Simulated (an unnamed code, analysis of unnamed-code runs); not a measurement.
# Ge_Si in SiO2 (P3_121), charge 0, part 2 of 2

Wanted: the geometry of Ge_Si at charge 0 in SiO2 (P3_121), and the states that it brings. We take a cell of 72 host atoms with 1 Si taken out and 1 Ge put in.

unnamed code; plane-wave PAW DFT, PBE; relaxation and single points of a defect supercell.

So far: The starting structure; Geometry, PBE.

### 3. Levels and charges at this geometry

Level of this step: plane-wave PAW DFT, PBE; single point of a neutral defect supercell on the structure relaxed with PBE; PAW set soft_1 (unnamed code).

This run also reports how far each state near the gap is spread.

File q0.point/input.yaml:

```yaml
crystal:
  checkpoint: "../q0.relax_smeared.run"
  host: checkpoint
basis:
  ecutwfc: 420
  xc_grid: 2
hamiltonian:
  xc: pbe
  pseudopotentials: { kind: paw, paw: { folder: soft_1 } }
kpoints:
  mp_grid: { grid: [1, 1, 1] }
scf:
  occupations: { method: fermi_dirac, width: 0.01 }
  max_iter: 80
output:
  forces: true
  eigenvalues: true
  charged_corrections:
    epsilon: [2.49, 2.49, 2.52]
    static_epsilon: [4.64, 4.64, 4.86]
    defect_position: [0.261765, 0.261765, 0.5]
  eigenstates: { localisation: true }
  populations: true
  band_densities: [{ bands: [v1, v1] }, { bands: [c1, c1] }]
  write_density: true
  write_potential: true
  volumetric_format: npy
  elf: true
checkpoint:
  read: "../q0.relax_smeared.run"
  write: "../q0.point.run"
  compress: false
  write_wavefunctions: false
  write_every: 100000
```

Command:

```
$ dft run input.yaml --threads 4 --pin off --max-ram 7536MiB --backend cpu --events-out ev --progress --plain --runs-dir out
```

Numbers of over 12 decimals in the logs are rounded to 6 here.

The program printed:

```text
[...]
crystal.checkpoint: the structure is that of <dir>, a `relax` run, at its step 6: its result, under pbe at a charge of 0 e; 72 atoms read, 0 with a starting moment; crystal.structure_sha256 for this input is
[...]
Crystal: 72 atoms, lattice volume = 962.188 Å³
Basis set: ecut = 420 eV, 18793 PW (Γ), exchange–correlation on 144×144×150 points (8 copies of the dense FFT grid, shifted against one another)
Bands: 269, of which v1, the nominal top of the filled ones, is band 197 counted from 1 (196 counted from 0)
Symmetry: 1 space group operations
[...]
k-points: 1
[...]
Stability of the state it starts from, as read at its close in the unpolarized treatment: not read negative (Ritz values of 1 − χ₀K, real part plus size of imaginary part, from 1.0 to 1.3, by its mixing steps under no symmetry)
[...]
SCF iter   1: F=—  HF=-46233.525783 eV  |F-HF|=—  |Δ(HF+E_count)|=         —  Δρ=3.43e-6  dr2=9.40e-8  ethr=7.55e-11  ⟨swp⟩=5.0  Hψ=645  notcnv=0
[...]
SCF iter   2: F=-46233.525783 eV  HF=-46233.525783 eV  |F-HF|=1.10e-8  |Δ(HF+E_count)|=   2.05e-9  Δρ=1.25e-6  dr2=1.57e-8  ethr=2.39e-11  ⟨swp⟩=9.0  Hψ=1710  notcnv=0
SCF 1 converged in 2 iterations: F = -46233.525783 eV  dr2 = 1.57e-8
[...]
SCF converged after 2 iterations
Free energy (F): -46233.525783 eV
[...]
Internal energy: -46233.525783 eV  (E = F + TS)
E sigma→0 (E₀):  -46233.525783 eV
Fermi energy:    4.726599 eV
[...]
--- Forces (eV/Å), atoms counted from 1 ---
  atom   1  Si    -0.00115677    -0.00190227     0.00278488
  atom   2  Si     0.00116977     0.00015280     0.00407396
  [... 1 atom left out ...]
  atom   4  O     -0.00026564     0.00020156    -0.00152071
  [... 4 atoms left out ...]
  atom   9  O      0.00154338    -0.00028241    -0.00069380
  atom  10  Ge    -0.00182752     0.00086432    -0.00182977
  [... 1 atom left out ...]
  atom  12  Si    -0.00052166     0.00300016    -0.00712672
  [... 1 atom left out ...]
  atom  14  O     -0.00074929    -0.00055514     0.00292237
  [... 1 atom left out ...]
  atom  16  O      0.00131455    -0.00147090     0.00436529
  [... 13 atoms left out ...]
  atom  30  Si     0.00294615    -0.00114142    -0.00509482
  [... 7 atoms left out ...]
  atom  38  Si    -0.00281115     0.00059756     0.00491501
  [... 6 atoms left out ...]
  atom  45  O     -0.00076563    -0.00018734    -0.00042173
  [... 27 atoms left out ...]
  max |Σ_I F_I| component: 5.80e-5 eV/Å
--- Band table (eV) ---
[...]
--- Löwdin populations: 72 sites ---
  site symbol       q [e]
     0     Si      2.2697
     1     Si      2.2798
  [... 1 atom left out ...]
     3      O      6.7206
  [... 4 atoms left out ...]
     8      O      6.7208
     9     Ge     12.4303
  [... 1 atom left out ...]
    11     Si      2.2798
  [... 1 atom left out ...]
    13      O      6.7208
  [... 1 atom left out ...]
    15      O      6.7206
  [... 13 atoms left out ...]
    29     Si      2.2793
  [... 7 atoms left out ...]
    37     Si      2.2792
  [... 6 atoms left out ...]
    44      O      6.7565
  [... 27 atoms left out ...]
  spilling = 0.013114 (of n_electrons = 394.000000)
--- Band densities, each state counted as filled ---
  window                                       electrons  max residual (eV)  cut levels
  bands: [v1, v1]                               2.000000             1.6e-9           0
  bands: [c1, c1]                               2.000000             1.2e-4           0
```

The job ended after 4.7 s (4 threads of Arm Neoverse V2, shared host; peak memory 1.1 GiB; 17 s of CPU time).

From eigenstates.tsv, first k-point; energies on the run's zero. The participation number counts the atoms that a state is spread over, of 72; bands count from 0.

```tsv
spin	band	energy (eV)	occupation	participation	largest share on	share
both	191	1.902	2.00	37.0	O61	0.04
both	192	1.907	2.00	25.5	O36	0.06
both	193	1.936	2.00	48.7	O58	0.03
both	194	2.021	2.00	39.5	O6	0.04
both	195	2.029	2.00	39.1	O62	0.05
both	196	2.045	2.00	37.5	O25	0.04
both	197	7.406	0.00	26.8	Ge10	0.13
both	198	8.493	0.00	18.0	Ge10	0.18
both	199	9.594	0.00	62.0	O6	0.02
both	200	9.732	0.00	49.9	O68	0.04
both	201	9.842	0.00	64.1	O9	0.02
```

Under PBE at the zone centre alone, the highest filled state is spread over 37 of 72 atoms, and the lowest empty one, 5.36 eV above it, is spread over 27 of 72 atoms.

Valence electrons by atom (Löwdin), nearest atoms first, with the excess over far atoms of the same element, which can also hold differences between inequivalent host sites (the log counts sites from 0):

```tsv
atom	distance from the centre (Å)	electrons	excess
Ge10	0.04	12.430	-
O4	1.73	6.721	-0.035
O16	1.73	6.721	-0.035
O14	1.77	6.721	-0.035
O9	1.77	6.721	-0.035
Si2	3.13	2.280	0.010
Si12	3.14	2.280	0.010
Si30	3.18	2.279	0.009
```

Smooth density of the highest filled band in the ac plane at fractional y = 0.262, through the centre, with atoms of Si and O and Ge within 0.45 Å of it.

Ten steps, logarithmic in the rise over the least value, from '0' (0.00 × 1e-2 Å⁻³) to '9' (5.88 × 1e-2 Å⁻³), each cell a mean:
```
3024542001699730233100123797
2157851012488620233541268975
0246632013563100059973158851
0011243101333100268863024431
0000121000010000134431000000
0110000000000013310000000000
1220000000000014421000000000
1110000000000012320001110000
0000000000000000100012221000
0000000010000000000001210000
0000000000001000000000000000
1000001210244200000000000232
1000111111478510000000012354
0013442000267300003431036752
0014542000000000148862024640
0001210000000000257752001110
0000000000000000023321000000
0000000000000012210000000000
1100000000000013320000000000
0000000000000002210001110000
0000000000000000000001221000
0000000000000000000001210000
0000000010022100000000000221
2001110001466420011000003554
```
Columns run along a (10.0 Å), rows up along c (11.0 Å). Atoms in or near the plane, at fractional coordinates: Si at (0.26, 0.00), Si at (0.00, 0.33), O at (0.44, 0.44), Ge at (0.27, 0.50), Si at (0.00, 0.83), O at (0.42, 0.94), Si at (0.76, 0.00), Si at (0.51, 0.33), O at (0.93, 0.44), Si at (0.77, 0.50), Si at (0.50, 0.83), O at (0.92, 0.94).

Smooth density of the lowest empty band in the ac plane at fractional y = 0.262, through the centre, with atoms of Si and O and Ge within 0.45 Å of it.

Values in units of 1e-2 Å⁻³, 13 rows by 16 columns, each cell a mean:
```
 0.1  0.1  0.1  0.1  0.1  0.1  0.7  0.2  0.1  0.0  0.1  0.1  0.1  0.1  0.6  0.2
 0.1  0.1  0.4  0.1  0.1  0.1  0.2  0.1  0.1  0.1  0.3  0.1  0.1  0.0  0.2  0.1
 0.1  0.2  0.1  0.1  0.2  0.2  0.2  0.2  0.1  0.1  0.1  0.1  0.1  0.1  0.2  0.2
 0.0  0.1  0.2  0.2  0.2  0.3  0.2  0.1  0.0  0.1  0.1  0.1  0.1  0.1  0.1  0.1
 0.1  0.3  0.4  0.5  0.4  0.6  0.4  0.2  0.1  0.1  0.1  0.1  0.1  0.1  0.1  0.1
 0.3  0.7  2.1  4.6  4.4  4.0  0.9  0.2  0.2  0.2  0.2  0.1  0.1  0.2  0.1  0.1
 0.2  0.5  2.2  4.3 -6.9  3.4  4.3  1.1  0.3  0.3  0.1  0.1  0.2  0.1  0.4  0.2
 0.2  0.2  3.1  1.6  3.4  1.0  7.7  1.4  1.4  0.4  0.9  0.2  0.2  0.1  1.2  0.6
 0.4  0.6  0.8  0.4  0.3  0.3  0.2  0.6  0.7  0.2  0.2  0.1  0.1  0.1  0.1  0.2
 0.2  0.6  0.4  0.2  0.2  0.2  0.3  0.2  0.1  0.1  0.1  0.1  0.1  0.2  0.2  0.2
 0.0  0.1  0.2  0.2  0.1  0.1  0.1  0.1  0.1  0.1  0.1  0.1  0.1  0.1  0.1  0.1
 0.1  0.1  0.2  0.1  0.1  0.1  0.1  0.1  0.1  0.1  0.1  0.1  0.1  0.1  0.1  0.1
 0.1  0.1  0.2  0.2  0.1  0.2  0.1  0.1  0.1  0.1  0.2  0.2  0.1  0.2  0.1  0.1
```
Columns run along a (10.0 Å), rows up along c (11.0 Å). Atoms in or near the plane, at fractional coordinates: Si at (0.26, 0.00), Si at (0.00, 0.33), O at (0.44, 0.44), Ge at (0.27, 0.50), Si at (0.00, 0.83), O at (0.42, 0.94), Si at (0.76, 0.00), Si at (0.51, 0.33), O at (0.93, 0.44), Si at (0.77, 0.50), Si at (0.50, 0.83), O at (0.92, 0.94).

Electrostatic potential energy in the ac plane at fractional y = 0.262, through the centre, with atoms of Si and O and Ge within 0.45 Å of it. With pseudopotentials it is smooth inside the atoms' cores, unlike the true potential.

Ten even steps from '0' (-33 eV) to '9' (9 eV), each cell a mean:
```
9999740212313899997412123137
7786334346100577863443461005
1253127888633212531378886332
3126689999973131266899999740
1037999999984010379999999840
3478999999987534789999999875
8899999999999888999999999998
9999999999999999999999999999
9999999999999999999999999999
9999987678999999999887789999
9999863335799999998631148999
9999733443688999998404216889
9999743433411589998412123016
7888655446500367875443462004
1265237888854211552268887432
3026679999984021166799999740
1037999999985110279999999840
3478999999997544689999999875
8899999999999888999999999998
9999999999999999999999999999
9999999999999999999999999999
9999987778999999999877789999
9999862115899999998621158999
9999731521789999997315227899
```
Columns run along a (10.0 Å; values clipped at the 3rd and 97th percentile), rows up along c (11.0 Å). Atoms in or near the plane, at fractional coordinates: Si at (0.26, 0.00), Si at (0.00, 0.33), O at (0.44, 0.44), Ge at (0.27, 0.50), Si at (0.00, 0.83), O at (0.42, 0.94), Si at (0.76, 0.00), Si at (0.51, 0.33), O at (0.93, 0.44), Si at (0.77, 0.50), Si at (0.50, 0.83), O at (0.92, 0.94).

From the caveats of place-levels on the PBE run of this state at the zone centre alone, each cut to its opening words:

- charge 0: its only k-point is the zone centre, where a defect's energies can be off by tenths of an eV or more
- charge 0: its displacements don't fall off away from the defect: farther atoms stand 0.03 Å off the host's places

### 4. Results

```yaml
charge: 0
total_moment: none, the run has no spin polarisation
energy_gained_in_the_first_finished_relaxation_of_this_state_as_set_up: 3.72 eV, from the randomly displaced start
largest_displacement_from_the_ideal_sites: 0.21 Å
neighbours_of_ge10: O 1.75, O 1.75, O 1.75, O 1.75, Si 3.15, Si 3.15, Si 3.17, Si 3.17 Å
move_of_ge10_off_its_site: 0.04 Å
highest_filled_state_at_the_first_k_point: spread over 37 of 72 atoms
lowest_empty_state_at_the_first_k_point: 5.36 eV above it, spread over 27 of 72 atoms
```

What this shows: At charge 0 the cell relaxes by 3.72 eV from its start (a figure that depends in part on that start) in its first finished relaxation; after the last one (PBE) atoms stand up to 0.21 Å from the ideal sites; at the first k-point the highest filled state is spread over 37 of 72 atoms and the lowest empty one lies 5.36 eV above it. place-levels (PBE) holds charge 0 at 0 μB, and puts (+1/0) at 0.00 eV (with band filling) above the valence top, with a gap of 5.68 eV. The energy fell by 3.722 eV from the randomly displaced start; against the sites as typed, O14 ends farthest off, by 0.21 Å, once the mean shift is taken out. What this leaves open: sampling at the zone centre alone can move energies of charged and open-shell states by tenths of an eV or more in cells of this size; PBE makes the gap too small and tends to spread out bound carriers.

[Logs are printed without paths, hosts, clocks, repeated set-up lines and the standing remarks that a program may print on its own settings, such as how far it seeks lower states.]

[Hosts, paths, dates, database ids (printed as entryN), source tags and the programs' standing remarks are cut or masked in the printed files.]

[A defect's name tells the site on which it was built; relaxed atoms can leave that site.]

[For some hosts the program warned that the k-mesh of the response run may be too coarse for force constants and the static dielectric constant; such warnings are not shown here.]
